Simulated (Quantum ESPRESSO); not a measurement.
# SrMn2P2: energy against a fixed spin moment

Wanted: E(M) for SrMn2P2 from a parallel start.

Program: Quantum ESPRESSO 7.5. Level of theory: PBEsol; plane waves with GBRV 1.5 PBEsol potentials, no spin-orbit coupling. Results are calculated unless marked as measured.

### Step 1. The structure

The structure is trigonal, space group P-3m1 (No. 164). Conventional cell: a = 3.852 Å, b = 3.852 Å, c = 7.126 Å, α = 90.00°, β = 90.00°, γ = 120.00°. Nearest to Sr lie 6 P at 3.06 Å. Nearest to Mn lie 4 P at 2.27 to 2.32 Å. Nearest to P lie 4 Mn at 2.27 to 2.32 Å and 3 Sr at 3.06 Å. Farther neighbours are not listed.

The cell comes from Materials Project 2023-11-01, a database of computed structures, and need not be the stable phase.

### Step 2. The free run

pw.in

```
&CONTROL
  calculation = 'scf'
  prefix = 'pwscf'
  outdir = './tmp'
  pseudo_dir = './pseudo'
  disk_io = 'nowf'
/
&SYSTEM
  ibrav = 0
  nat = 5
  ntyp = 3
  ecutwfc = 40
  ecutrho = 280
  nbnd = 38
  occupations = 'smearing'
  smearing = 'fd'
  degauss = 0.00999582
  nspin = 2
  starting_magnetization(1) = 0
  starting_magnetization(2) = 0.2333
  starting_magnetization(3) = 0
/
&ELECTRONS
  conv_thr = 1d-08
  electron_maxstep = 150
  mixing_beta = 0.3
/
ATOMIC_SPECIES
Sr     87.6200 sr_pbesol_v1.uspp.F.UPF
Mn     54.9380 mn_pbesol_v1.5.uspp.F.UPF
P      30.9738 p_pbesol_v1.5.uspp.F.UPF
CELL_PARAMETERS angstrom
   3.8517263772    0.0000000000    0.0000000000
  -1.9258631886    3.3356928911    0.0000000000
   0.0000000000    0.0000000000    7.1257470000
ATOMIC_POSITIONS crystal
Sr      0.0000000000    0.0000000000    0.0000000000
Mn      0.6666666700    0.3333333300    0.3877740000
Mn      0.3333333300    0.6666666700    0.6122260000
P       0.6666666700    0.3333333300    0.7059410000
P       0.3333333300    0.6666666700    0.2940590000
K_POINTS automatic
8 8 4 0 0 0
```

Launch:

```sh
$ OMP_NUM_THREADS=1 mpirun -n 2 pw.x -nk 2 -in pw.in > pw.out
```

The program printed:

```text
Program PWSCF v.7.5 starts

     Message from routine setup:
     using ibrav=0 with symmetry is DISCOURAGED, use correct ibrav instead

     K-points division:     npool     =       2
     Subspace diagonalization in iterative solution of the eigenvalue problem:

     G-vector sticks info
     --------------------
     sticks:   dense  smooth     PW     G-vecs:    dense   smooth      PW
     Sum        1027     583    169                49013    21181    3401

     Using Slab Decomposition

     bravais-lattice index     =            0
     lattice parameter (alat)  =       7.2787  a.u.
     unit-cell volume          =     617.8293 (a.u.)^3
     number of atoms/cell      =            5
     number of atomic types    =            3
     number of electrons       =        50.00
     number of Kohn-Sham states=           38
     kinetic-energy cutoff     =      40.0000  Ry
     charge density cutoff     =     280.0000  Ry
     scf convergence threshold =      1.0E-08
     mixing beta               =       0.3000
     number of iterations used =            8  plain     mixing
     Exchange-correlation= SLA  PW   PSX  PSC
                           (   1   4  10   8   0   0   0)

     celldm(1)=   7.278708  celldm(2)=   0.000000  celldm(3)=   0.000000
     celldm(4)=   0.000000  celldm(5)=   0.000000  celldm(6)=   0.000000

     crystal axes: (cart. coord. in units of alat)
               a(1) = (   1.000000   0.000000   0.000000 )
               a(2) = (  -0.500000   0.866025   0.000000 )
               a(3) = (   0.000000   0.000000   1.850014 )

     reciprocal axes: (cart. coord. in units 2 pi/alat)
               b(1) = (  1.000000  0.577350 -0.000000 )
               b(2) = (  0.000000  1.154701  0.000000 )
               b(3) = (  0.000000 -0.000000  0.540537 )

     PseudoPot. # 1 for Sr read from file:
     sr_pbesol_v1.uspp.F.UPF
     Pseudo is Ultrasoft + core correction, Zval = 10.0
     Generated by new atomic code, or converted to UPF format
     Using radial grid of  883 points,  6 beta functions with:
                l(1) =   0
                l(2) =   0
                l(3) =   1
                l(4) =   1
                l(5) =   2
                l(6) =   2
     Q(r) pseudized with  6 coefficients,  rinner =    1.400   1.400   1.400
                                                       1.400   1.400

     PseudoPot. # 2 for Mn read from file:
     mn_pbesol_v1.5.uspp.F.UPF
     Pseudo is Ultrasoft + core correction, Zval = 15.0
     Generated by new atomic code, or converted to UPF format
     Using radial grid of  859 points,  6 beta functions with:
                l(1) =   0
                l(2) =   0
                l(3) =   1
                l(4) =   1
                l(5) =   2
                l(6) =   2
     Q(r) pseudized with  8 coefficients,  rinner =    0.950   0.950   0.950
                                                       0.950   0.950

     PseudoPot. # 3 for P  read from file:
     p_pbesol_v1.5.uspp.F.UPF
     Pseudo is Ultrasoft + core correction, Zval =  5.0
     Generated by new atomic code, or converted to UPF format
     Using radial grid of  903 points,  6 beta functions with:
                l(1) =   0
                l(2) =   0
                l(3) =   1
                l(4) =   1
                l(5) =   2
                l(6) =   2
     Q(r) pseudized with  8 coefficients,  rinner =    1.300   1.300   1.300
                                                       1.300   1.300

     atomic species   valence    mass     pseudopotential
     Sr               10.00    87.62000     Sr( 1.00)
     Mn               15.00    54.93800     Mn( 1.00)
     P                 5.00    30.97380     P ( 1.00)

     Starting magnetic structure
     atomic species   magnetization
     Sr              0.000
     Mn              0.233
     P               0.000

     12 Sym. Ops., with inversion, found

   Cartesian axes

     site n.     atom                  positions (alat units)
         1        Sr     tau(   1) = (   0.0000000   0.0000000   0.0000000  )
         2        Mn     tau(   2) = (   0.5000000   0.2886751   0.7173873  )
         3        Mn     tau(   3) = (  -0.0000000   0.5773503   1.1326266  )
         4        P      tau(   4) = (   0.5000000   0.2886751   1.3060006  )
         5        P      tau(   5) = (  -0.0000000   0.5773503   0.5440132  )

     number of k points=    35  Fermi-Dirac smearing, width (Ry)=  0.0100
                       cart. coord. in units 2pi/alat
        k(    1) = (   0.0000000   0.0000000   0.0000000), wk =   0.0039062
        k(    2) = (   0.0000000   0.0000000   0.1351341), wk =   0.0078125
        k(    3) = (   0.0000000   0.0000000  -0.2702683), wk =   0.0039062
        k(    4) = (   0.0000000   0.1443376   0.0000000), wk =   0.0234375
        k(    5) = (   0.0000000   0.1443376   0.1351341), wk =   0.0234375
        [... 30 further k-points ...]

     Dense  grid:    49013 G-vectors     FFT dimensions: (  40,  40,  72)

     Smooth grid:    21181 G-vectors     FFT dimensions: (  30,  30,  60)

     Check: negative core charge=   -0.000028
     Generating pointlists ...
     new r_m :   0.3272 (alat units)  2.3818 (a.u.) for type    1
     new r_m :   0.2428 (alat units)  1.7673 (a.u.) for type    2
     new r_m :   0.2428 (alat units)  1.7673 (a.u.) for type    3

     Initial potential from superposition of free atoms

     starting charge      48.9688, renormalised to      50.0000

     negative rho (up, down):  3.302E-02 3.304E-02
     Starting wfcs are   47 randomized atomic wfcs

     Self-consistent Calculation

     iteration #  1     ecut=    40.00 Ry     beta= 0.30
     Davidson diagonalization with overlap
     ethr =  1.00E-02,  avg # of iterations =  3.9

     negative rho (up, down):  3.276E-02 3.278E-02

     total energy              =    -522.95530415 Ry
     estimated scf accuracy    <       1.94831710 Ry

     total magnetization       =     4.66 Bohr mag/cell
     absolute magnetization    =     5.03 Bohr mag/cell

     iteration #  2     ecut=    40.00 Ry     beta= 0.30
     Davidson diagonalization with overlap
     ethr =  3.90E-03,  avg # of iterations =  2.5

     negative rho (up, down):  3.273E-02 3.275E-02

     total energy              =    -523.11980123 Ry
     estimated scf accuracy    <       1.81040914 Ry

     total magnetization       =     4.46 Bohr mag/cell
     absolute magnetization    =     5.09 Bohr mag/cell

     iteration #  3     ecut=    40.00 Ry     beta= 0.30
     Davidson diagonalization with overlap
     ethr =  3.62E-03,  avg # of iterations =  1.1

     negative rho (up, down):  3.279E-02 3.282E-02

     total energy              =    -523.37095042 Ry
     estimated scf accuracy    <       0.40244207 Ry

     total magnetization       =     4.89 Bohr mag/cell
     absolute magnetization    =     5.40 Bohr mag/cell

     [... further iterations left out ...]

     iteration # 11     ecut=    40.00 Ry     beta= 0.30
     Davidson diagonalization with overlap
     ethr =  1.36E-08,  avg # of iterations =  2.7

     negative rho (up, down):  3.335E-02 3.341E-02

     total energy              =    -523.41860410 Ry
     estimated scf accuracy    <       0.00000418 Ry

     total magnetization       =     4.07 Bohr mag/cell
     absolute magnetization    =     4.60 Bohr mag/cell

     iteration # 12     ecut=    40.00 Ry     beta= 0.30
     Davidson diagonalization with overlap
     ethr =  8.35E-09,  avg # of iterations =  1.9

     negative rho (up, down):  3.335E-02 3.341E-02

     total energy              =    -523.41860503 Ry
     estimated scf accuracy    <       0.00000019 Ry

     total magnetization       =     4.06 Bohr mag/cell
     absolute magnetization    =     4.59 Bohr mag/cell

     iteration # 13     ecut=    40.00 Ry     beta= 0.30
     Davidson diagonalization with overlap
     ethr =  3.74E-10,  avg # of iterations =  4.1

     negative rho (up, down):  3.335E-02 3.341E-02

     total energy              =    -523.41860517 Ry
     estimated scf accuracy    <       0.00000008 Ry

     total magnetization       =     4.06 Bohr mag/cell
     absolute magnetization    =     4.60 Bohr mag/cell

     iteration # 14     ecut=    40.00 Ry     beta= 0.30
     Davidson diagonalization with overlap
     ethr =  1.64E-10,  avg # of iterations =  2.1

     negative rho (up, down):  3.335E-02 3.341E-02

     Magnetic moment per site  (integrated on atomic sphere of radius R)
     atom   1 (R=0.327)  charge=  8.0870  magn= -0.0007
     atom   2 (R=0.243)  charge= 12.8258  magn=  1.9421
     atom   3 (R=0.243)  charge= 12.8258  magn=  1.9421
     atom   4 (R=0.243)  charge=  2.6547  magn= -0.0817
     atom   5 (R=0.243)  charge=  2.6547  magn= -0.0817

     End of self-consistent calculation

     [... lines left out ...]
     the Fermi energy is    10.7936 ev

!    total energy              =    -523.41860523 Ry
     estimated scf accuracy    <          8.1E-09 Ry
     smearing contrib. (-TS)   =      -0.01676723 Ry
     internal energy E=F+TS    =    -523.40183800 Ry

     The total energy is F=E-TS. E is the sum of the following terms:
     one-electron contribution =    -349.26906513 Ry
     hartree contribution      =     193.57967155 Ry
     xc contribution           =     -82.69251698 Ry
     ewald contribution        =    -285.01992744 Ry

     total magnetization       =     4.06 Bohr mag/cell
     absolute magnetization    =     4.59 Bohr mag/cell

     convergence has been achieved in  14 iterations

=------------------------------------------------------------------------------=
   JOB DONE.
=------------------------------------------------------------------------------=
```

Wall time 1.7 min (2 MPI ranks of Arm Neoverse V1, shared host); peak memory 0.42 GiB.

Spin moment in the atom's sphere by atom:

| atom | spin moment in the atom's sphere (μB) |
| --- | --- |
| Sr1 | 0.00 |
| Mn2 | 1.94 |
| Mn3 | 1.94 |
| P4 | -0.08 |
| P5 | -0.08 |

Numbers from this step:

```
smearing term TS       : 0.2281 eV
magnetization          : 4.063 μB
absolute magnetization : 4.594 μB
final state            : ferromagnetic
```

### Step 3. Moment fixed at 0 μB

The two spin channels are filled to separate Fermi energies, so that the total moment meets the target. Half of the up one less the down one is the slope dE/dM.

Edit pw.in of step 2 so:

```diff
@@ -13,3 +13,3 @@
   ecutrho = 280
-  nbnd = 38
+  nbnd = 37
   occupations = 'smearing'
@@ -19,4 +19,5 @@
   starting_magnetization(1) = 0
-  starting_magnetization(2) = 0.2333
+  starting_magnetization(2) = 0.0117
   starting_magnetization(3) = 0
+  tot_magnetization = 0
 /
```

The program printed:

```text
     [... lines left out ...]
Program PWSCF v.7.5 starts
     [... lines left out ...]
     number of atoms/cell      =            5
     [... lines left out ...]
     number of electrons       =        50.00 (up:  25.00, down:  25.00)
     number of Kohn-Sham states=           37
     kinetic-energy cutoff     =      40.0000  Ry
     charge density cutoff     =     280.0000  Ry
     scf convergence threshold =      1.0E-08
     [... lines left out ...]
     12 Sym. Ops., with inversion, found
     [... lines left out ...]
     number of k points=    35  Fermi-Dirac smearing, width (Ry)=  0.0100
     [... lines left out ...]
     iteration # 14     ecut=    40.00 Ry     beta= 0.30
     [... lines left out ...]
     Magnetic moment per site  (integrated on atomic sphere of radius R)
     atom   1 (R=0.327)  charge=  8.0815  magn= -0.0000
     atom   2 (R=0.243)  charge= 12.8308  magn=  0.0000
     atom   3 (R=0.243)  charge= 12.8308  magn=  0.0000
     atom   4 (R=0.243)  charge=  2.6439  magn=  0.0000
     atom   5 (R=0.243)  charge=  2.6439  magn=  0.0000
     [... lines left out ...]
     the spin up/dw Fermi energies are    10.6969   10.6969 ev
!    total energy              =    -523.39206180 Ry
     estimated scf accuracy    <          7.2E-10 Ry
     smearing contrib. (-TS)   =      -0.03003297 Ry
     [... lines left out ...]
     total magnetization       =    -0.00 Bohr mag/cell
     absolute magnetization    =     0.00 Bohr mag/cell
     convergence has been achieved in  14 iterations
```

It took 99 s on 2 MPI ranks; peak memory 0.41 GiB.

Numbers from this step:

```yaml
magnetization: 0 μB
absolute_magnetization: 0 μB
half_the_difference_of_the_two_fermi_energies: 0 meV
largest_moment: 0 μB
```

### Step 4. Moment fixed at 0.548 μB

Edit pw.in of step 3 so:

```diff
@@ -13,3 +13,3 @@
   ecutrho = 280
-  nbnd = 37
+  nbnd = 38
   occupations = 'smearing'
@@ -19,5 +19,5 @@
   starting_magnetization(1) = 0
-  starting_magnetization(2) = 0.0117
+  starting_magnetization(2) = 0.0183
   starting_magnetization(3) = 0
-  tot_magnetization = 0
+  tot_magnetization = 0.548
 /
```

The program printed:

```text
     [... lines left out ...]
Program PWSCF v.7.5 starts
     [... lines left out ...]
     number of atoms/cell      =            5
     [... lines left out ...]
     number of electrons       =        50.00 (up:  25.27, down:  24.73)
     number of Kohn-Sham states=           38
     kinetic-energy cutoff     =      40.0000  Ry
     charge density cutoff     =     280.0000  Ry
     scf convergence threshold =      1.0E-08
     [... lines left out ...]
     12 Sym. Ops., with inversion, found
     [... lines left out ...]
     number of k points=    35  Fermi-Dirac smearing, width (Ry)=  0.0100
     [... lines left out ...]
     iteration # 14     ecut=    40.00 Ry     beta= 0.30
     [... lines left out ...]
     Magnetic moment per site  (integrated on atomic sphere of radius R)
     atom   1 (R=0.327)  charge=  8.0817  magn= -0.0102
     atom   2 (R=0.243)  charge= 12.8308  magn=  0.2968
     atom   3 (R=0.243)  charge= 12.8308  magn=  0.2968
     atom   4 (R=0.243)  charge=  2.6441  magn= -0.0183
     atom   5 (R=0.243)  charge=  2.6441  magn= -0.0183
     [... lines left out ...]
     the spin up/dw Fermi energies are    10.6510   10.7519 ev
!    total energy              =    -523.39308940 Ry
     estimated scf accuracy    <          1.4E-09 Ry
     smearing contrib. (-TS)   =      -0.02950437 Ry
     [... lines left out ...]
     total magnetization       =     0.55 Bohr mag/cell
     absolute magnetization    =     0.74 Bohr mag/cell
     convergence has been achieved in  14 iterations
```

The job ended after 100 s (2 MPI ranks; peak memory 0.41 GiB).

Spin moment in the atom's sphere by atom:

```
atom  spin moment in the atom's sphere (μB)
 Sr1                                 -0.010
 Mn2                                  0.297
 Mn3                                  0.297
  P4                                 -0.018
  P5                                 -0.018
```

Read from the output:

| Property | Result |
| --- | --- |
| magnetization | 0.548 μB |
| absolute magnetization | 0.744 μB |
| half the difference of the two Fermi energies | -50.5 meV |

### Step 5. Moment fixed at 1.097 μB

Edit pw.in of step 4 so:

```diff
@@ -19,5 +19,5 @@
   starting_magnetization(1) = 0
-  starting_magnetization(2) = 0.0183
+  starting_magnetization(2) = 0.0366
   starting_magnetization(3) = 0
-  tot_magnetization = 0.548
+  tot_magnetization = 1.097
 /
```

The program printed:

```text
     [... lines left out ...]
Program PWSCF v.7.5 starts
     [... lines left out ...]
     number of atoms/cell      =            5
     [... lines left out ...]
     number of electrons       =        50.00 (up:  25.55, down:  24.45)
     number of Kohn-Sham states=           38
     kinetic-energy cutoff     =      40.0000  Ry
     charge density cutoff     =     280.0000  Ry
     scf convergence threshold =      1.0E-08
     [... lines left out ...]
     12 Sym. Ops., with inversion, found
     [... lines left out ...]
     number of k points=    35  Fermi-Dirac smearing, width (Ry)=  0.0100
     [... lines left out ...]
     iteration # 14     ecut=    40.00 Ry     beta= 0.30
     [... lines left out ...]
     Magnetic moment per site  (integrated on atomic sphere of radius R)
     atom   1 (R=0.327)  charge=  8.0822  magn= -0.0191
     atom   2 (R=0.243)  charge= 12.8307  magn=  0.5903
     atom   3 (R=0.243)  charge= 12.8307  magn=  0.5903
     atom   4 (R=0.243)  charge=  2.6445  magn= -0.0360
     atom   5 (R=0.243)  charge=  2.6445  magn= -0.0360
     [... lines left out ...]
     the spin up/dw Fermi energies are    10.6201   10.8091 ev
!    total energy              =    -523.39604607 Ry
     estimated scf accuracy    <          1.7E-09 Ry
     smearing contrib. (-TS)   =      -0.02802804 Ry
     [... lines left out ...]
     total magnetization       =     1.10 Bohr mag/cell
     absolute magnetization    =     1.47 Bohr mag/cell
     convergence has been achieved in  14 iterations
```

The job ended after 100 s (2 MPI ranks; peak memory 0.41 GiB; 3.3 min of CPU time).

Read from the output:

- magnetization: 1.097 μB
- absolute magnetization: 1.473 μB
- half the difference of the two Fermi energies: -94.5 meV
- largest moment: 0.5903 μB

### Step 6. What a mistake does

One input was spoiled on purpose, to see how the program answers.

Edit pw.in of step 5 so:

```diff
@@ -10,3 +10,3 @@
   nat = 5
-  ntyp = 3
+  ntyp = 4
   ecutwfc = 40
@@ -19,5 +19,4 @@
   starting_magnetization(1) = 0
-  starting_magnetization(2) = 0.0366
+  starting_magnetization(2) = 0.2333
   starting_magnetization(3) = 0
-  tot_magnetization = 1.097
 /
@@ -25,3 +24,3 @@
   conv_thr = 1d-08
-  electron_maxstep = 150
+  electron_maxstep = 75
   mixing_beta = 0.3
```

The program printed:

```text
     [... lines left out ...]
Program PWSCF v.7.5 starts
     Error in routine  card_atomic_species (5010):
     cannot read atomic specie from: CELL_PARAMETERS angstrom
 %%%%%%%%%%%%%%%%%%%%%%%%%%%%%%%%%%%%%%%%%%%%%%%%%%%%%%%%%%%%%%%%%%%%%%%%%%%%%%
     stopping ...
```

It took 0.49 s on 2 MPI ranks; peak memory 0.05 GiB.

The input was rejected at the start.

The program's message: “card_atomic_species (5010): cannot read atomic specie from: CELL_PARAMETERS angstrom”

The fault put into the input: a wrong number of types.

### Step 7. All moments

The runs not shown differ in the target, the start and the number of states alone. The point at 4.06 μB is the free run, entered with slope zero.

Energy over the lowest against total spin moment:

```csv
total spin moment (μB a cell),energy over the lowest (meV a cell)
0.00,361
0.55,347
1.10,307
1.65,246
2.19,172
2.74,97.7
3.29,36.8
3.84,3.29
4.06,0
4.39,7.32
4.94,54.0
5.48,146
```

Table of dE/dM by total spin moment:

| total spin moment (μB a cell) | dE/dM (meV/μB) |
| --- | --- |
| 0.00 | -0.00965 |
| 0.55 | -50.5 |
| 1.10 | -94.5 |
| 1.65 | -126 |
| 2.19 | -139 |
| 2.74 | -128 |
| 3.29 | -89.9 |
| 3.84 | -29.2 |
| 4.06 | 0 |
| 4.39 | 45.3 |
| 4.94 | 126 |
| 5.48 | 211 |

The largest site moment by total spin moment:

```csv
total spin moment (μB a cell),largest site moment (μB)
0.00,3.2e-5
0.55,0.297
1.10,0.590
1.65,0.875
2.19,1.15
2.74,1.41
3.29,1.64
3.84,1.86
4.06,1.94
4.39,2.06
4.94,2.24
5.48,2.42
```

### Step 8. Summary of results

```json
{
 "moment of the free run": "4.06 μB a cell",
 "energy at zero total moment": "361 meV a cell over the lowest",
 "ΔE/ΔM² from the lowest point to 4.39 and to 3.84 μB": "69 and 66 meV/μB²"
}
```

What this shows: At zero total moment the site moments vanish, so the 361 meV a cell is the energy of forming them. The points show one minimum alone. All runs start parallel; opposed orders may lie lower. Energies are free energies at an electronic temperature of 1580 K, which lowers moments and differences where the moments are itinerant.

[Logs and program files are shortened in this print: banners, set-up blocks, solver, clock and traceback lines can be left out without a mark of their own.]

[Logs are printed without paths, hosts, clocks, repeated set-up lines and the standing remarks that a program may print on its own settings, such as how far it seeks lower states.]

[Hosts, paths, dates, database ids (printed as entryN), source tags and the programs' standing remarks are cut or masked in the printed files.]

[Where a cell is said to come from a database of computed structures, the database is the Materials Project.]
